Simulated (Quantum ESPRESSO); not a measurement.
## Pd (Fm-3m): coupling and resistivity with EPW

Wanted: λ, Tc and ρ(T) of Pd (Fm-3m) from Quantum ESPRESSO and EPW.

Calculated with Quantum ESPRESSO 7.5; DFT PBEsol, scalar-relativistic, plane waves, PseudoDojo 0.4.1 norm-conserving pseudopotentials.

**Measured values to reproduce.**

“Nearly itinerant ferromagnetism in CaNi2 and CaNi3” (2012, arxiv:1204.6355) quotes from earlier work for Pd (bulk crystal): Sommerfeld coefficient γ (elemental Pd, earlier literature) 9.45 mJ/(mol K²).

This is a report of a sequence of runs, with most program output left out.

In doubt: a PseudoDojo file used here is known to give poor structures and forces, which bears on pressures, cells, forces and phonons.

## (1) The structure

Symmetry: Fm-3m, No. 225, cubic system. The conventional cell has a = 3.893 Å, b = 3.893 Å, c = 3.893 Å, α = 90.00°, β = 90.00°, γ = 90.00°. Nearest to Pd lie 12 Pd at 2.75 Å.

Structure file:

```cif
data_structure
_symmetry_space_group_name_H-M 'Fm-3m'
_symmetry_Int_Tables_number 225
_cell_length_a 3.8930
_cell_length_b 3.8930
_cell_length_c 3.8930
_cell_angle_alpha 90.000
_cell_angle_beta 90.000
_cell_angle_gamma 90.000
_cell_volume 59.00
loop_
_atom_site_label
_atom_site_type_symbol
_atom_site_symmetry_multiplicity
_atom_site_Wyckoff_symbol
_atom_site_fract_x
_atom_site_fract_y
_atom_site_fract_z
_atom_site_occupancy
Pd1 Pd 4 a 0.00000 0.00000 0.00000 1
```

## (2) Relaxation

The cell is relaxed under the functional used for all that follows.

File relax.in:

```
&control
   calculation = 'vc-relax'
   prefix = 'x'
   outdir = './tmp'
   pseudo_dir = './pseudo'
   tprnfor = .true.
   tstress = .true.
   etot_conv_thr = 1.0d-05
   forc_conv_thr = 4.0d-04
/
&system
   ibrav = 0
   nat = 1
   ntyp = 1
   ecutwfc = 82.0
   occupations = 'smearing'
   smearing = 'mv'
   degauss = 0.02
/
&electrons
   conv_thr = 1.0d-11
/
&ions
/
&cell
   press_conv_thr = 0.4
/
ATOMIC_SPECIES
 Pd    106.4200  Pd.upf
CELL_PARAMETERS angstrom
     0.000000000    1.946500000    1.946500000
     1.946500000    0.000000000    1.946500000
     1.946500000    1.946500000    0.000000000
ATOMIC_POSITIONS crystal
 Pd     0.000000000   0.000000000   0.000000000
K_POINTS automatic
 12 12 12 0 0 0
```

Run with:

```console
> OMP_NUM_THREADS=1 mpirun -n 8 pw.x -nk 8 -in relax.in > relax.out
```

It took 7.7 s on 8 MPI ranks of Arm Neoverse V2, shared host; 61 s of CPU time.

Numbers from this step:

```yaml
free_energy: -3669.8220 eV
pressure: -0.02 GPa
volume_per_atom: 14.49 Å³/atom
```

The volume ends at 14.49 Å³ an atom, -1.8 % from the start.

## (3) Ground state

Linear response needs a tightly converged ground state.

File scf.in:

```
&control
   calculation = 'scf'
   prefix = 'x'
   outdir = './tmp'
   pseudo_dir = './pseudo'
   tprnfor = .true.
   tstress = .true.
/
&system
   ibrav = 0
   nat = 1
   ntyp = 1
   ecutwfc = 82.0
   occupations = 'smearing'
   smearing = 'mv'
   degauss = 0.02
/
&electrons
   conv_thr = 1.0d-12
/
ATOMIC_SPECIES
 Pd    106.4200  Pd.upf
CELL_PARAMETERS angstrom
     0.000000000    1.934836600    1.934836600
     1.934836600    0.000000000    1.934836600
     1.934836600    1.934836600    0.000000000
ATOMIC_POSITIONS crystal
 Pd     0.000000000   0.000000000   0.000000000
K_POINTS automatic
 12 12 12 0 0 0
```

Run with:

```console
> OMP_NUM_THREADS=1 mpirun -n 8 pw.x -nk 8 -in scf.in > scf.out
```

It took 2.7 s on 8 MPI ranks; 21 s of CPU time.

This step gave:

```
Fermi energy : 20.12 eV
```

The Fermi level lies at 20.12 eV and the pressure is -0.02 GPa.

## (4) Phonons on the coarse mesh

ph.x gives the dynamical matrices and the changes of the potential on a coarse q mesh, which EPW interpolates.

File ph.in:

```
phonons
&inputph
   prefix = 'x'
   outdir = './tmp'
   tr2_ph = 1.0d-14
   fildyn = 'x.dyn'
   fildvscf = 'dvscf'
   ldisp = .true.
   nq1 = 4
   nq2 = 4
   nq3 = 4
   alpha_mix(1) = 0.5
   amass(1) = 106.42
/
```

Run with:

```console
> OMP_NUM_THREADS=1 mpirun -n 8 ph.x -nk 8 -in ph.in > ph.out
```

Elapsed: 9.9 min, on 8 MPI ranks.

This step gave:

- lowest frequency off the zone centre: 69.36 cm⁻¹
- largest magnitude of the acoustic modes at the zone centre, before the sum rule: 21.24 cm⁻¹

Frequencies at the irreducible wavevectors:

```csv
q1,q2,q3,star,mode 1 (cm⁻¹),mode 2 (cm⁻¹),mode 3 (cm⁻¹)
0,0,0,1,-21.2,-21.2,-21.2
0,0,0.25,8,69.4,69.4,166.1
0,0,0.5,4,115,115,238
0,0.25,0.25,6,106.4,106.4,163.2
0,0.25,0.5,24,136,149,217.7
0,0.25,-0.25,12,98.9,150,204.3
0,0.5,0.5,3,163.8,163.8,231.5
0.25,0.5,-0.25,6,144.6,194.8,194.8
```

The lowest mode off the zone centre lies at 69.4 cm⁻¹ and the highest of all solved modes at 238 cm⁻¹, so the solved wavevectors are stable. The acoustic modes at the centre lie within 21 cm⁻¹ of zero before the sum rule is imposed.

## (5) Bands for the check

Bands on a path serve later as the test of the Wannier interpolation; inside the frozen window, points that lie on the coarse mesh match by construction, and those between them test it.

File bands.in:

```
&control
   calculation = 'bands'
   prefix = 'x'
   outdir = './tmp'
   pseudo_dir = './pseudo'
   verbosity = 'high'
/
&system
   ibrav = 0
   nat = 1
   ntyp = 1
   ecutwfc = 82.0
   occupations = 'smearing'
   smearing = 'mv'
   degauss = 0.02
   nbnd = 32
/
&electrons
   conv_thr = 1.0d-10
/
ATOMIC_SPECIES
 Pd    106.4200  Pd.upf
CELL_PARAMETERS angstrom
     0.000000000    1.934836600    1.934836600
     1.934836600    0.000000000    1.934836600
     1.934836600    1.934836600    0.000000000
ATOMIC_POSITIONS crystal
 Pd     0.000000000   0.000000000   0.000000000
K_POINTS crystal
45
 0.37500000 0.37500000 0.75000000 0.02222222
 0.35000000 0.35000000 0.70000000 0.02222222
 0.32500000 0.32500000 0.65000000 0.02222222
 0.30000000 0.30000000 0.60000000 0.02222222
[the list of k-points goes on]
```

Run with:

```console
> OMP_NUM_THREADS=1 mpirun -n 8 pw.x -nk 8 -in bands.in > bands.out
```

Run time: 2.8 s. Hardware: 8 MPI ranks; 21 s of CPU time.

## (6) States on the coarse mesh

Wannier functions need the states on a full uniform k mesh, and the couplings need it to be a multiple of the q mesh.

File nscf.in:

```
&control
   calculation = 'nscf'
   prefix = 'x'
   outdir = './tmp'
   pseudo_dir = './pseudo'
   verbosity = 'high'
/
&system
   ibrav = 0
   nat = 1
   ntyp = 1
   ecutwfc = 82.0
   occupations = 'smearing'
   smearing = 'mv'
   degauss = 0.02
   nbnd = 32
/
&electrons
   conv_thr = 1.0d-11
/
ATOMIC_SPECIES
 Pd    106.4200  Pd.upf
CELL_PARAMETERS angstrom
     0.000000000    1.934836600    1.934836600
     1.934836600    0.000000000    1.934836600
     1.934836600    1.934836600    0.000000000
ATOMIC_POSITIONS crystal
 Pd     0.000000000   0.000000000   0.000000000
K_POINTS crystal
512
 0.00000000 0.00000000 0.00000000 0.00195312
 0.00000000 0.00000000 0.12500000 0.00195312
 0.00000000 0.00000000 0.25000000 0.00195312
 0.00000000 0.00000000 0.37500000 0.00195312
[the list of k-points goes on]
```

Run with:

```console
> OMP_NUM_THREADS=1 mpirun -n 8 pw.x -nk 8 -in nscf.in > nscf.out
```

It took 24 s on 8 MPI ranks; 3.2 min of CPU time.

Numbers from this step:

```yaml
fermi_energy: 20.19 eV
```

## (7) Wannier functions and couplings

Projections Pd s, p, d start 9 Wannier functions; states up to 2.5 eV over the Fermi level are frozen, and the projected functions are kept without the localisation step. Hamiltonian, force constants and couplings go to real space.

File epw1.in:

```
--
&inputepw
   prefix = 'x'
   outdir = './tmp'
   dvscf_dir = './save'
   elph = .true.
   etf_mem = 1
   nbndsub = 9
   bands_skipped = 'exclude_bands = 1-4'
   use_ws = .true.
   vme = 'wannier'
   asr_typ = 'crystal'
   nk1 = 8
   nk2 = 8
   nk3 = 8
   nq1 = 4
   nq2 = 4
   nq3 = 4
   amass(1) = 106.42
   epwwrite = .true.
   epwread = .false.
   wannierize = .true.
   num_iter = 0
   dis_win_max = 60.12
   dis_froz_max = 22.625
   proj(1) = 'Pd:s;p;d'
   wdata(1) = 'dis_num_iter = 600'
   wdata(2) = 'guiding_centres = .true.'
   wdata(3) = 'num_print_cycles = 50'
   wdata(4) = 'dis_mix_ratio = 0.7'
   band_plot = .true.
   filkf = 'path.dat'
   filqf = 'path.dat'
   fsthick = 100.0
   efermi_read = .true.
   fermi_energy = 20.1249
/
```

Run with:

```console
> OMP_NUM_THREADS=1 mpirun -n 8 epw.x -nk 8 -in epw1.in > epw1.out
```

Run time: 4 min. Hardware: 8 MPI ranks; 32 min of CPU time.

Numbers from this step:

```
r.m.s. error of the interpolated bands from 2 eV under to 1 eV over the Fermi level : 2.2 meV
largest error in that range                                                         : 12.1 meV
lowest interpolated frequency on the path                                           : 0 cm⁻¹
```

Electronic bands along the path, in eV, zero at the Fermi level; # counts the bands kept:

```csv
point,#2,#3,#4,#5,#6,#7,#8,#9
K,-4.31,-2.07,-0.98,-0.17,7.14,8.13,10.94,16.04
0.47 of the way,-3.69,-2.86,-1.98,-1.83,0.64,14.48,15.36,20.77
Γ,-2.95,-2.95,-2.95,-1.26,-1.26,17.36,22.20,22.20
halfway,-3.00,-2.64,-2.64,-1.11,-1.11,14.64,18.41,23.84
L,-2.99,-2.99,-0.02,-0.02,0.88,7.41,16.69,21.34
halfway,-3.76,-2.55,-2.04,-0.17,4.85,7.45,15.78,16.12
W,-3.52,-3.52,-1.37,0.30,8.95,8.95,10.50,11.71
0.57 of the way,-4.96,-1.14,-0.48,0.30,5.07,10.76,12.29,12.48
X,-5.30,-0.04,0.30,0.30,3.26,10.89,13.29,13.29
```

The same for Wannier interpolation:

```csv
point,#2,#3,#4,#5,#6,#7,#8,#9
K,-4.31,-2.07,-0.98,-0.17,7.68,8.51,12.50,16.04
Γ,-2.95,-2.95,-2.95,-1.26,-1.26,28.70,28.70,28.70
L,-2.99,-2.99,-0.02,-0.02,0.88,7.65,22.63,22.63
W,-3.52,-3.52,-1.37,0.30,9.56,9.56,10.50,15.34
X,-5.30,-0.04,0.30,0.30,3.47,11.96,13.33,13.33
```

The phonon branches at the labelled points (cm⁻¹):

```csv
point,branch 1,branch 2,branch 3
K,146,183,210
0.47 of the way,79,123,191
Γ,0,0,0
halfway,72,72,167
L,117,117,239
halfway,127,156,221
W,146,196,196
0.57 of the way,158,171,224
X,165,165,232
```

Near the Fermi level the interpolated bands miss those of pw.x by 2 meV r.m.s. and 12 meV at most, each level matched to the nearest interpolated one; the r.m.s. value is under the 60 meV set for going on.

## (8) Coupling and Tc: fine k 20×20×20, q 10×10×10, width 0.15 eV, window 0.61 eV

The couplings are interpolated to a fine mesh near the Fermi level; their sum gives α²F and λ, and the linearised gap equation gives Tc.

File a2f-1.in:

```
--
&inputepw
   prefix = 'x'
   outdir = './tmp'
   dvscf_dir = './save'
   elph = .true.
   etf_mem = 1
   nbndsub = 9
   bands_skipped = 'exclude_bands = 1-4'
   use_ws = .true.
   vme = 'wannier'
   asr_typ = 'crystal'
   nk1 = 8
   nk2 = 8
   nk3 = 8
   nq1 = 4
   nq2 = 4
   nq3 = 4
   amass(1) = 106.42
   epwwrite = .false.
   epwread = .true.
   wannierize = .false.
   nkf1 = 20
   nkf2 = 20
   nkf3 = 20
   nqf1 = 10
   nqf2 = 10
   nqf3 = 10
   mp_mesh_k = .true.
   ephwrite = .true.
   eliashberg = .true.
   liso = .true.
   limag = .true.
   tc_linear = .true.
   tc_linear_solver = 'lapack'
   fsthick = 0.61
   degaussw = 0.15
   degaussq = 0.5
   nqstep = 500
   muc = 0.13
   wscut = 0.3
   nsiter = 500
   nstemp = 7
   temps = 0.5 1.0 2.0 4.0 8.0 16.0 32.0
/
```

Run with:

```console
> OMP_NUM_THREADS=1 mpirun -n 8 epw.x -nk 8 -in a2f-1.in > a2f-1.out
```

Wall time 83 s (8 MPI ranks); 11 min of CPU time.

Numbers from this step:

| Property | Result |
| --- | --- |
| coupling constant λ | 0.4040 |
| log mean phonon energy ħω_log | 14.10 meV |
| density of states at the Fermi level | 1.343 states/eV a spin and cell |
| Fermi level on the fine mesh | 20.11 eV |

A2F against phonon energy; read off at these points:

phonon energy (meV), a2F and a bar:
```
      0.1      0.000 
      0.8      0.000 
      1.9      0.000 
      2.7      0.003 
      3.5      0.018 #
      4.5      0.018 #
      5.3      0.011 #
      6.1      0.003 
      7.1      0.093 #######
      7.9      0.049 ####
      8.9      0.071 ######
      9.7      0.079 ######
     10.5      0.053 ####
     11.3      0.174 ##############
     11.5      0.159 #############
     12.3      0.085 #######
     13.1      0.151 ############
     14.1      0.192 ###############
     14.9      0.300 ########################
     15.2      0.377 ##############################
     15.7      0.299 ########################
     16.7      0.250 ####################
     17.3      0.296 ########################
     17.5      0.271 ######################
     18.3      0.227 ##################
     19.4      0.139 ###########
     20.1      0.145 ############
     20.9      0.142 ###########
     21.7      0.188 ###############
     22.0      0.162 #############
     22.7      0.032 ###
     23.5      0.073 ######
     24.6      0.080 ######
     25.4      0.108 #########
     25.9      0.176 ##############
     26.4      0.168 #############
     27.2      0.119 ##########
     28.0      0.060 #####
     29.0      0.014 #
     29.8      0.002 
     30.6      0.000 
     31.6      0.000 
     32.4      0.000
```

λ = 0.404 and ħω_log = 14.1 meV. The eigenvalue passes 1 near 0.75 K.

## (9) Resistivity: fine k 24×24×24, q 12×12×12, adaptive width, window 0.32 eV

The Boltzmann equation is solved by iteration on a fine mesh; only states within the window around the Fermi level enter.

File bte-1.in:

```
--
&inputepw
   prefix = 'x'
   outdir = './tmp'
   dvscf_dir = './save'
   elph = .true.
   etf_mem = 1
   nbndsub = 9
   bands_skipped = 'exclude_bands = 1-4'
   use_ws = .true.
   vme = 'wannier'
   asr_typ = 'crystal'
   nk1 = 8
   nk2 = 8
   nk3 = 8
   nq1 = 4
   nq2 = 4
   nq3 = 4
   amass(1) = 106.42
   epwwrite = .false.
   epwread = .true.
   wannierize = .false.
   nkf1 = 24
   nkf2 = 24
   nkf3 = 24
   nqf1 = 12
   nqf2 = 12
   nqf3 = 12
   mp_mesh_k = .true.
   scattering = .true.
   iterative_bte = .true.
   epmatkqread = .false.
   assume_metal = .true.
   int_mob = .false.
   carrier = .false.
   ngaussw = -99
   mob_maxiter = 200
   broyden_beta = 0.7
   fsthick = 0.32
   degaussw = 0.0
   nstemp = 6
   temps = 150 200 273 300 400 500
   restart = .false.
   selecqread = .false.
/
```

Run with:

```console
> OMP_NUM_THREADS=1 mpirun -n 8 epw.x -nk 8 -in bte-1.in > bte-1.out
```

Wall time 1.9 min (8 MPI ranks).

This step gave:

| Item | Value |
| --- | --- |
| iterations | 23 |
| resistivity at 300 K | 13.26 μΩ cm |

Resistivity, by row:

```csv
T (K),rho_xx (μΩ cm),rho_yy,rho_zz,"relaxation-time approximation, mean of the axes (μΩ cm)"
150,8.466,8.466,8.466,8.062
200,10.02,10.02,10.02,9.68
273,12.33,12.33,12.33,12.09
300,13.26,13.26,13.26,13.03
400,16.55,16.55,16.55,16.38
500,19.12,19.12,19.12,19.02
```

ρ(300 K) = 13.3 μΩ cm; the relaxation-time start gave 13.0. One mesh does not show convergence. The largest adaptive width printed is 0.76 eV, against a window of 0.32 eV outside which no state is counted.

## (10) Resistivity, input with a fault, fine q mesh 16×16×16, fine mesh 16×16×16

Another input is tried.

bad.in, as its differences from bte-1.in of step 9:

```diff
@@ -22,8 +22,8 @@
    wannierize = .false.
-   nkf1 = 24
-   nkf2 = 24
-   nkf3 = 24
-   nqf1 = 12
-   nqf2 = 12
-   nqf3 = 12
+   nkf1 = 16
+   nkf2 = 16
+   nkf3 = 16
+   nqf1 = 16
+   nqf2 = 16
+   nqf3 = 16
    mp_mesh_k = .true.
@@ -38,3 +38,3 @@
    broyden_beta = 0.7
-   fsthick = 0.32
+   fsthick = 0.05
    degaussw = 0.0
```

Run with:

```console
> OMP_NUM_THREADS=1 mpirun -n 8 epw.x -nk 8 -in bad.in > bad.out
```

Wall time 2 min (8 MPI ranks); 16 min of CPU time.

This step gave:

| Quantity | Value |
| --- | --- |
| iterations | 22 |
| resistivity at 300 K | 26.42 μΩ cm |

Resistivity, by row:

```csv
T (K),rho_xx (μΩ cm),rho_yy,rho_zz,"relaxation-time approximation, mean of the axes (μΩ cm)"
150,10.84,10.84,10.84,10.41
200,15.27,15.27,15.27,14.6
273,23.04,23.04,23.04,21.94
300,26.42,26.42,26.42,25.12
400,41.52,41.52,41.52,39.36
500,60.77,60.77,60.77,57.52
```

This input has a window narrower than the thermal spread, and its ρ(300 K) = 26.4 μΩ cm is no result.

## (11) Coupling and Tc: fine k 32×32×32, q 16×16×16, width 0.1 eV, window 0.41 eV

The sum is repeated with other meshes, delta width and window to test it.

File a2f-2.in:

```
--
&inputepw
   prefix = 'x'
   outdir = './tmp'
   dvscf_dir = './save'
   elph = .true.
   etf_mem = 1
   nbndsub = 9
   bands_skipped = 'exclude_bands = 1-4'
   use_ws = .true.
   vme = 'wannier'
   asr_typ = 'crystal'
   nk1 = 8
   nk2 = 8
   nk3 = 8
   nq1 = 4
   nq2 = 4
   nq3 = 4
   amass(1) = 106.42
   epwwrite = .false.
   epwread = .true.
   wannierize = .false.
   nkf1 = 32
   nkf2 = 32
   nkf3 = 32
   nqf1 = 16
   nqf2 = 16
   nqf3 = 16
   mp_mesh_k = .true.
   ephwrite = .true.
   eliashberg = .true.
   liso = .true.
   limag = .true.
   tc_linear = .true.
   tc_linear_solver = 'lapack'
   fsthick = 0.41
   degaussw = 0.1
   degaussq = 0.5
   nqstep = 500
   muc = 0.13
   wscut = 0.3
   nsiter = 500
   nstemp = 7
   temps = 0.5 1.0 2.0 4.0 8.0 16.0 32.0
/
```

Run with:

```console
> OMP_NUM_THREADS=1 mpirun -n 8 epw.x -nk 8 -in a2f-2.in > a2f-2.out
```

The job ended after 7.9 min (8 MPI ranks; 63 min of CPU time).

Numbers from this step:

* coupling constant λ: 0.3727
* log mean phonon energy ħω_log: 13.18 meV
* density of states at the Fermi level: 1.212 states/eV a spin and cell

(Part 1 of 2 ends here.)

[The logs of pw.x and epw.x are selected lines.]

[Logs are printed without paths, hosts, clocks, repeated set-up lines and the standing remarks that a program may print on its own settings, such as how far it seeks lower states.]

[Hosts, paths, dates, database ids (printed as entryN), source tags and the programs' standing remarks are cut or masked in the printed files.]
